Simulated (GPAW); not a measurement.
**AgI (Iodargyrite): second-harmonic generation and kin**

How strongly does AgI (Iodargyrite) double the frequency of light? The cell comes from an older database entry, whose edges can differ from later determinations, mostly by under a per cent.

Method: DFT, LDA, plane-wave PAW (GPAW data sets), scalar-relativistic, independent-particle second-harmonic generation, in GPAW 26.7.0.

The database entry behind the starting cell is an old determination (1935), so it need not match the best structure at ambient conditions.

**1. The starting structure**

It takes space group P6_3mc (No. 186, hexagonal). Conventional cell: a = 4.590 Å, b = 4.590 Å, c = 7.520 Å, α = 90.00°, β = 90.00°, γ = 120.00°. Nearest to I lie 4 Ag at 2.78 to 2.82 Å. Ag has 4 I at 2.78 to 2.82 Å nearest. Farther neighbours and most contacts between anions are not listed.

As a file:

```
I Ag
1.0
     4.59000    0.00000    0.00000
    -2.29500    3.97506    0.00000
     0.00000    0.00000    7.52000
I Ag
2 2
Direct
  0.33333 0.66667 0.50000
  0.66667 0.33333 0.00000
  0.33333 0.66667 0.13000
  0.66667 0.33333 0.63000
```

**2. Ground state**

The self-consistent density comes first; it also tells whether there is a gap, which decides the occupations and the need for a Drude term.

This step: DFT, LDA, plane-wave PAW (GPAW data sets), scalar-relativistic, ground state (GPAW 26.7.0).

gs.py reads:

```python
from ase import Atoms
from ase.dft.bandgap import bandgap
from gpaw import GPAW, PW, FermiDirac

atoms = Atoms(['I', 'I', 'Ag', 'Ag'],
              cell=[[4.590000000017, 0.000000000000, 0.000000000000],
                    [-2.295000000008, 3.975056603385, 0.000000000000],
                    [0.000000000000, 0.000000000000, 7.520000000000]],
              scaled_positions=[[0.333333333333, 0.666666666667, 0.500000000000],
                                [0.666666666667, 0.333333333333, 0.000000000000],
                                [0.333333333333, 0.666666666667, 0.130000000000],
                                [0.666666666667, 0.333333333333, 0.630000000000]],
              pbc=[True, True, True])
atoms.calc = GPAW(mode=PW(400), xc='LDA', kpts={'size': (6, 6, 3), 'gamma': True},
                  occupations=FermiDirac(0.05), maxiter=150, txt='gs.txt')
print('energy (eV)', atoms.get_potential_energy())
print('Fermi level (eV)', atoms.calc.get_fermi_level())
print('valence electrons', atoms.calc.get_number_of_electrons())
print('gap (eV)', bandgap(atoms.calc, output=None)[0])
print('direct gap (eV)', bandgap(atoms.calc, direct=True, output=None)[0])
atoms.calc.write('gs.gpw')
```

Launch:

```
$ OMP_NUM_THREADS=1 python gs.py
```

Numbers of over 12 decimals in the logs are rounded to 6 here.

Log:

```text
__  _  _
 | _ |_)|_||  |
 |__||  | ||/\| - 26.7.0

Versions:
  Python: 3.12.14
  ASE:    3.29.0
  Numpy:  2.5.5
  Scipy:  1.18.1
  Libxc:  7.0.0

Input parameters:
  mode=PW(ecut=400.0),
  kpts=MonkhorstPack(size=(6, 6, 3), gamma=True),
  maxiter=150,
  occupations=Occupations(name='fermi-dirac', width=0.05, fixmagmom=False),
  xc=XC(name='LDA')

Diagonalizing LCAO Hamiltonian
Converting LCAO to pw mode

            Ag
[...]
|         16 |        -0.334 |     2.000 |
|         17 |        -0.334 |     2.000 |
[...]
|         30 |         9.308 |     0.000 |
|         31 |         9.787 |     0.000 |

Gap: 1.088 eV
Transition (v -> c):
  (s=0, k=0, n=23, [0.00, 0.00, 0.00]) -> (s=0, k=0, n=24, [0.00, 0.00, 0.00])
No difference between direct/indirect transitions

--- standard output ---
energy (eV) -12.262320
Fermi level (eV) 3.267520
valence electrons 48.0
gap (eV) 1.088312
direct gap (eV) 1.088312
[key lines of the parts left out:]
Converged in 8 steps
Free energy:     -12.262321
dipole moment: (0.000014, 0.000040, -40.109783)  # |e|*Ang
```

Wall time 20 s (1 thread of Arm Neoverse V2, shared host); peak memory 0.18 GiB.

Read-outs, printed or worked out from the files:

| Property | Result |
| --- | --- |
| energy | -12.26 eV |
| Fermi energy | 3.268 eV |
| gap on the k-mesh | 1.088 eV |
| direct gap on the mesh | 1.088 eV |
| electrons | 48 |

There is a gap, 1.09 eV on this mesh (points off the mesh can give less).

**3. Momentum matrix elements**

Second-order sums need momentum matrix elements between all pairs of bands on a mesh that isn't folded by the point group.

This step: DFT, LDA, plane-wave PAW (GPAW data sets), scalar-relativistic, bands at fixed density, momentum matrix elements (GPAW 26.7.0).

nlo.py reads:

```python
from ase.dft.bandgap import bandgap
from gpaw import GPAW, FermiDirac
from gpaw.nlopt.matrixel import make_nlodata

calc = GPAW('gs.gpw').fixed_density(kpts={'size': (6, 6, 4), 'gamma': False}, nbands=46, convergence={'bands': 40},
                                    occupations=FermiDirac(0.001), symmetry={'point_group': False, 'time_reversal': True}, txt='nlo.txt')
print('gap (eV)', bandgap(calc, output=None)[0])
print('direct gap (eV)', bandgap(calc, direct=True, output=None)[0])
print('top band over the Fermi level (eV)', min(calc.get_eigenvalues(kpt=k)[39] for k in range(len(calc.get_ibz_k_points()))) - calc.get_fermi_level())
calc.write('nlo.gpw', mode='all')
make_nlodata('nlo.gpw', ni=0, nf=40).write('mml.npz')
```

Launch:

```
$ OMP_NUM_THREADS=1 python nlo.py
```

Log:

```text
Diagonalizing LCAO Hamiltonian
Converting LCAO to pw mode
convergence criteria:
- Maximum integral of absolute [eigenst]ate change: 4e-08 eV^2 / valence electron
maximum number of iterations: 150

SCF iterations
|iter     |      energy | eigst |  dens |
|iter:   1||             | +2.53 |       |
|iter:   2||             | +1.17 |       |
|iter:   3||             | +0.30 |       |
[...]
|iter:   9||             | -5.84 |       |
|iter:  10||             | -6.84 |       |
|iter:  11||             | -7.58c|       |
SCF steps: 11
  __  _  _
 | _ |_)|_||  |
[...]
Versions:
  Python: 3.12.14
  ASE:    3.29.0
  Numpy:  2.5.5
  Scipy:  1.18.1
  Libxc:  7.0.0

Input parameters:
  mode=PW(ecut=400.0),
  convergence={'bands': 40},
  gpts=array([24, 24, 35]),
  kpts=MonkhorstPack(size=(6, 6, 4), gamma=False),
  maxiter=150,
  nbands=46,
  occupations=Occupations(name='fermi-dirac', width=0.001, fixmagmom=False),
  parallel={},
  symmetry=Symmetry(point_group=False),
  xc=XC(name='LDA')

--- standard output ---
gap (eV) 1.688063
direct gap (eV) 1.688063
top band over the Fermi level (eV) 11.105888
At least 0.01 GB of memory is required on master.
Calculating momentum matrix elements for spin channel 0.
11.316708s |----------------------------------------| Time: 5.656s
```

The job ended after 2.4 min (1 thread; peak memory 0.36 GiB).

This step gave:

- direct gap on the mesh: 1.688 eV

**4. Second-harmonic generation**

The second-order response, which needs sums over three bands.

This step: DFT, LDA, plane-wave PAW (GPAW data sets), scalar-relativistic, independent-particle second-harmonic generation (GPAW 26.7.0).

shg.py reads:

```python
import numpy as np
from gpaw.mpi import world
from gpaw.nlopt.basic import NLOData
from gpaw.nlopt.shg import get_shg

nlodata = NLOData.load('mml.npz', comm=world)
w = np.linspace(0.05, 6, 121)
for pol in ['xxz', 'zxx', 'zzz']:
    x = get_shg(nlodata, freqs=w, eta=0.1, pol=pol, eshift=1.0, gauge='lg', out_name=f'shg_{pol}.npy')
    np.savetxt(f'shg_{pol}.txt', np.c_[w, x[1].real * 1e12, x[1].imag * 1e12], fmt='%.5g', header='eV, Re and Im chi(2) in pm/V')
```

Launch:

```
$ OMP_NUM_THREADS=1 python shg.py
```

Log:

```text

--- standard output ---
Calculating SHG spectrum (in 1 cores).
Calculation in the lg gauge for element xxz.
At least 31.64 MB of memory is required.
39.522131s |----------------------------------------| Time: 19.792s

Calculating SHG spectrum (in 1 cores).
Calculation in the lg gauge for element zxx.
At least 31.64 MB of memory is required.
39.445742s |----------------------------------------| Time: 19.705s

Calculating SHG spectrum (in 1 cores).
Calculation in the lg gauge for element zzz.
At least 31.64 MB of memory is required.
39.326986s |----------------------------------------| Time: 19.842s
```

Run time: 60 s. Hardware: 1 thread; peak memory 0.1 GiB.

Read-outs, printed or worked out from the files:

```
largest chi(2) component at low energy : 9.929 pm/V
largest chi(2) at a resonance          : 282.2 pm/V
```

Sum at mesh points, not converged in k. |χ(2)(−2ω;ω,ω)| against pump photon energy:

```csv
pump photon energy (eV),xxz (pm/V),zxx (pm/V),zzz (pm/V)
0.25,5.70,5.66,10.0
0.50,6.05,5.80,10.4
0.75,6.75,5.94,11.2
1.00,8.07,5.64,12.4
1.25,11.0,10.0,14.7
1.50,10.4,45.7,12.8
1.75,15.8,23.0,27.1
2.00,19.4,30.0,56.3
2.25,18.5,24.2,90.3
2.50,22.9,39.9,149
2.75,15.8,50.4,97.0
3.00,27.2,40.9,136
3.25,29.5,48.5,225
3.50,56.6,73.8,134
3.75,45.6,41.2,56.4
4.00,66.6,62.4,133
4.25,93.3,30.2,94.6
4.50,86.9,28.2,249
4.75,45.4,32.7,169
5.00,22.7,11.6,169
5.25,5.96,24.8,33.0
5.50,28.5,21.1,28.8
5.75,31.9,16.4,36.1
6.00,10.5,20.8,7.09
```

**5. Shift current**

The shift current is the intrinsic part of the bulk photovoltaic effect.

This step: DFT, LDA, plane-wave PAW (GPAW data sets), scalar-relativistic, independent-particle shift current (GPAW 26.7.0).

shift.py reads:

```python
import numpy as np
from ase.units import Ha
from gpaw.mpi import world
from gpaw.nlopt.basic import NLOData
from gpaw.nlopt.shift import get_shift

nlodata = NLOData.load('mml.npz', comm=world)
w = np.linspace(0.0, 8, 121)
for pol in ['xxz', 'zxx', 'zzz']:
    x = get_shift(nlodata, freqs=w, eta=0.2, pol=pol, eshift=1.0 / Ha, Etol=0.01, out_name=f'shift_{pol}.npy')
    np.savetxt(f'shift_{pol}.txt', np.c_[w, x[1].real * 1e6], fmt='%.5g', header='eV, sigma in uA/V^2')
```

Launch:

```
$ OMP_NUM_THREADS=1 python shift.py
```

Log:

```text

--- standard output ---
Calculating shift current (in 1 cores).
Calculation for element xxz.
At least 31.64 MB of memory is required.
0.638083s |----------------------------------------| Time: 0.301s

Calculating shift current (in 1 cores).
Calculation for element zxx.
At least 31.64 MB of memory is required.
0.611063s |----------------------------------------| Time: 0.301s

Calculating shift current (in 1 cores).
Calculation for element zzz.
At least 31.64 MB of memory is required.
0.570568s |----------------------------------------| Time: 0.282s
```

It took 1.5 s on 1 thread; peak memory 0.1 GiB.

Read-outs, printed or worked out from the files:

| Quantity | Value |
| --- | --- |
| largest shift conductivity in size | 33.31 uA/V² |

Sum at mesh points, not converged in k. Table of shift-current conductivity by photon energy; values in uA/V²:

```
photon energy (eV)       xxz      zxx      zzz
               0.0         0        0        0
               0.2  -0.00630  0.00612  -0.0221
               0.4   -0.0128   0.0123  -0.0446
               0.6   -0.0197   0.0188  -0.0679
               0.8   -0.0274   0.0256  -0.0924
               1.0   -0.0360   0.0330   -0.119
               1.2   -0.0462   0.0410   -0.148
               1.4   -0.0585   0.0502   -0.181
               1.6   -0.0742   0.0608   -0.219
               1.8   -0.0952   0.0736   -0.266
               2.0    -0.126   0.0903   -0.330
               2.2    -0.176    0.114   -0.427
               2.4    -0.277    0.157   -0.617
               2.6    -0.541    0.250    -1.10
               2.8    -0.832    0.319    -1.53
               3.0    -0.649    0.311    -1.03
               3.2    -0.768    0.445   -0.839
               3.4    -0.666    0.509   -0.828
               3.6    -0.779    0.829   -0.843
               3.8     -1.25     1.37   -0.622
               4.0     -1.58     1.49   -0.819
               4.2     -2.73     1.57    -2.46
               4.4     -5.61     1.67    -4.51
               4.6     -6.92     1.50    -7.15
               4.8     -12.2     1.18    -14.9
               5.0     -19.3     3.61    -25.0
               5.2     -13.5     4.56    -23.8
               5.4     -5.32     3.63    -18.4
               5.6     -3.85     2.30    -17.2
               5.8     -3.16     3.63    -19.7
               6.0    0.0616     4.27    -25.2
               6.2      1.74     2.40    -33.3
               6.4      3.78     1.17    -26.9
               6.6      2.95     4.62    -22.1
               6.8      6.36     12.1    -22.5
               7.0      7.37     12.5    -20.4
               7.2      7.41     11.9    -20.1
               7.4      7.16     13.7    -20.8
               7.6      7.45     14.3    -18.3
               7.8      6.46     13.7    -18.7
               8.0      3.22     11.4    -15.9
```

**6. Scissors in SHG of 2 eV**

A scissors shift moves all empty bands up rigidly, as a cheap stand-in for the quasiparticle correction.

This step: DFT, LDA, plane-wave PAW (GPAW data sets), scalar-relativistic, independent-particle second-harmonic generation (GPAW 26.7.0).

shg.py reads:

```python
import numpy as np
from gpaw.mpi import world
from gpaw.nlopt.basic import NLOData
from gpaw.nlopt.shg import get_shg

nlodata = NLOData.load('mml.npz', comm=world)
w = np.linspace(0.05, 6, 121)
for pol in ['xxz', 'zxx']:
    x = get_shg(nlodata, freqs=w, eta=0.15, pol=pol, eshift=2.0, gauge='lg', out_name=f'shg_{pol}.npy')
    np.savetxt(f'shg_{pol}.txt', np.c_[w, x[1].real * 1e12, x[1].imag * 1e12], fmt='%.5g', header='eV, Re and Im chi(2) in pm/V')
```

Launch:

```
$ OMP_NUM_THREADS=1 python shg.py
```

Log:

```text

--- standard output ---
Calculating SHG spectrum (in 1 cores).
Calculation in the lg gauge for element xxz.
At least 31.64 MB of memory is required.
39.594263s |----------------------------------------| Time: 19.873s

Calculating SHG spectrum (in 1 cores).
Calculation in the lg gauge for element zxx.
At least 31.64 MB of memory is required.
39.663975s |----------------------------------------| Time: 19.902s
```

Run time: 40 s. Hardware: 1 thread; peak memory 0.1 GiB.

Read-outs, printed or worked out from the files:

| Property | Result |
| --- | --- |
| largest chi(2) component at low energy | 3.824 pm/V |
| largest chi(2) at a resonance | 83.70 pm/V |

Sum at mesh points, not converged in k. |χ(2)(−2ω;ω,ω)| against pump photon energy:

| pump photon energy (eV) | xxz (pm/V) | zxx (pm/V) |
| --- | --- | --- |
| 0.2 | 3.61 | 3.84 |
| 0.4 | 3.69 | 3.91 |
| 0.6 | 3.84 | 4.03 |
| 0.8 | 4.07 | 4.19 |
| 1.0 | 4.40 | 4.40 |
| 1.2 | 4.88 | 4.63 |
| 1.4 | 5.59 | 4.83 |
| 1.6 | 6.71 | 5.07 |
| 1.8 | 8.22 | 11.5 |
| 2.0 | 8.55 | 23.7 |
| 2.2 | 10.9 | 17.2 |
| 2.4 | 14.7 | 22.3 |
| 2.6 | 14.0 | 17.0 |
| 2.8 | 15.0 | 13.4 |
| 3.0 | 16.2 | 25.4 |
| 3.2 | 13.0 | 39.8 |
| 3.4 | 18.8 | 32.0 |
| 3.6 | 17.6 | 24.3 |
| 3.8 | 21.7 | 39.8 |
| 4.0 | 21.3 | 41.6 |
| 4.2 | 10.4 | 38.9 |
| 4.4 | 34.4 | 12.8 |
| 4.6 | 43.4 | 15.6 |
| 4.8 | 69.8 | 20.3 |
| 5.0 | 68.0 | 23.2 |
| 5.2 | 25.0 | 23.9 |
| 5.4 | 18.4 | 16.2 |
| 5.6 | 20.2 | 21.0 |
| 5.8 | 26.1 | 17.7 |
| 6.0 | 22.9 | 6.65 |

The low-energy χ(2) zxx goes from 5.61 to 3.82 pm/V, at about the same cost with the bands' step included (this step alone took 40 s, against 60 s).

**7. Summary of results**

| Quantity | Value |
| --- | --- |
| largest chi(2) component at low energy (second-harmonic generation, zzz, scissors 1 eV) | 9.93 pm/V |
| largest shift conductivity in size (shift current, scissors 1 eV) | 33.3 uA/V² |
| largest chi(2) component at low energy (scissors in SHG of 2 eV, zxx) | 3.82 pm/V |

**Reading.** χ(2) at low energy, read on the largest component that both runs hold, moves in “scissors in SHG of 2 eV” (-32 %). The largest component at low energy is 9.93 pm/V with a scissors shift of 1 eV; the highest resonance of the components run reaches 282 pm/V on the program's fine grid, a height that hangs on mesh and broadening. Heights and fine structure depend on the k-mesh and the broadening typed. These are independent-particle sums without local fields or excitons; the scissors shift is typed, and χ(2) falls as the gap grows. Spin-orbit coupling is left out although heavy atoms are present. Second-order sums converge slowly in k, and this mesh is coarse, so single components can be off by a large factor.

[Machine, clock and banner lines and Python warnings are left out of the logs.]

[Logs are printed without paths, hosts, clocks, repeated set-up lines and the standing remarks that a program may print on its own settings, such as how far it seeks lower states.]

[Hosts, paths, dates, database ids (printed as entryN), source tags and the programs' standing remarks are cut or masked in the printed files.]
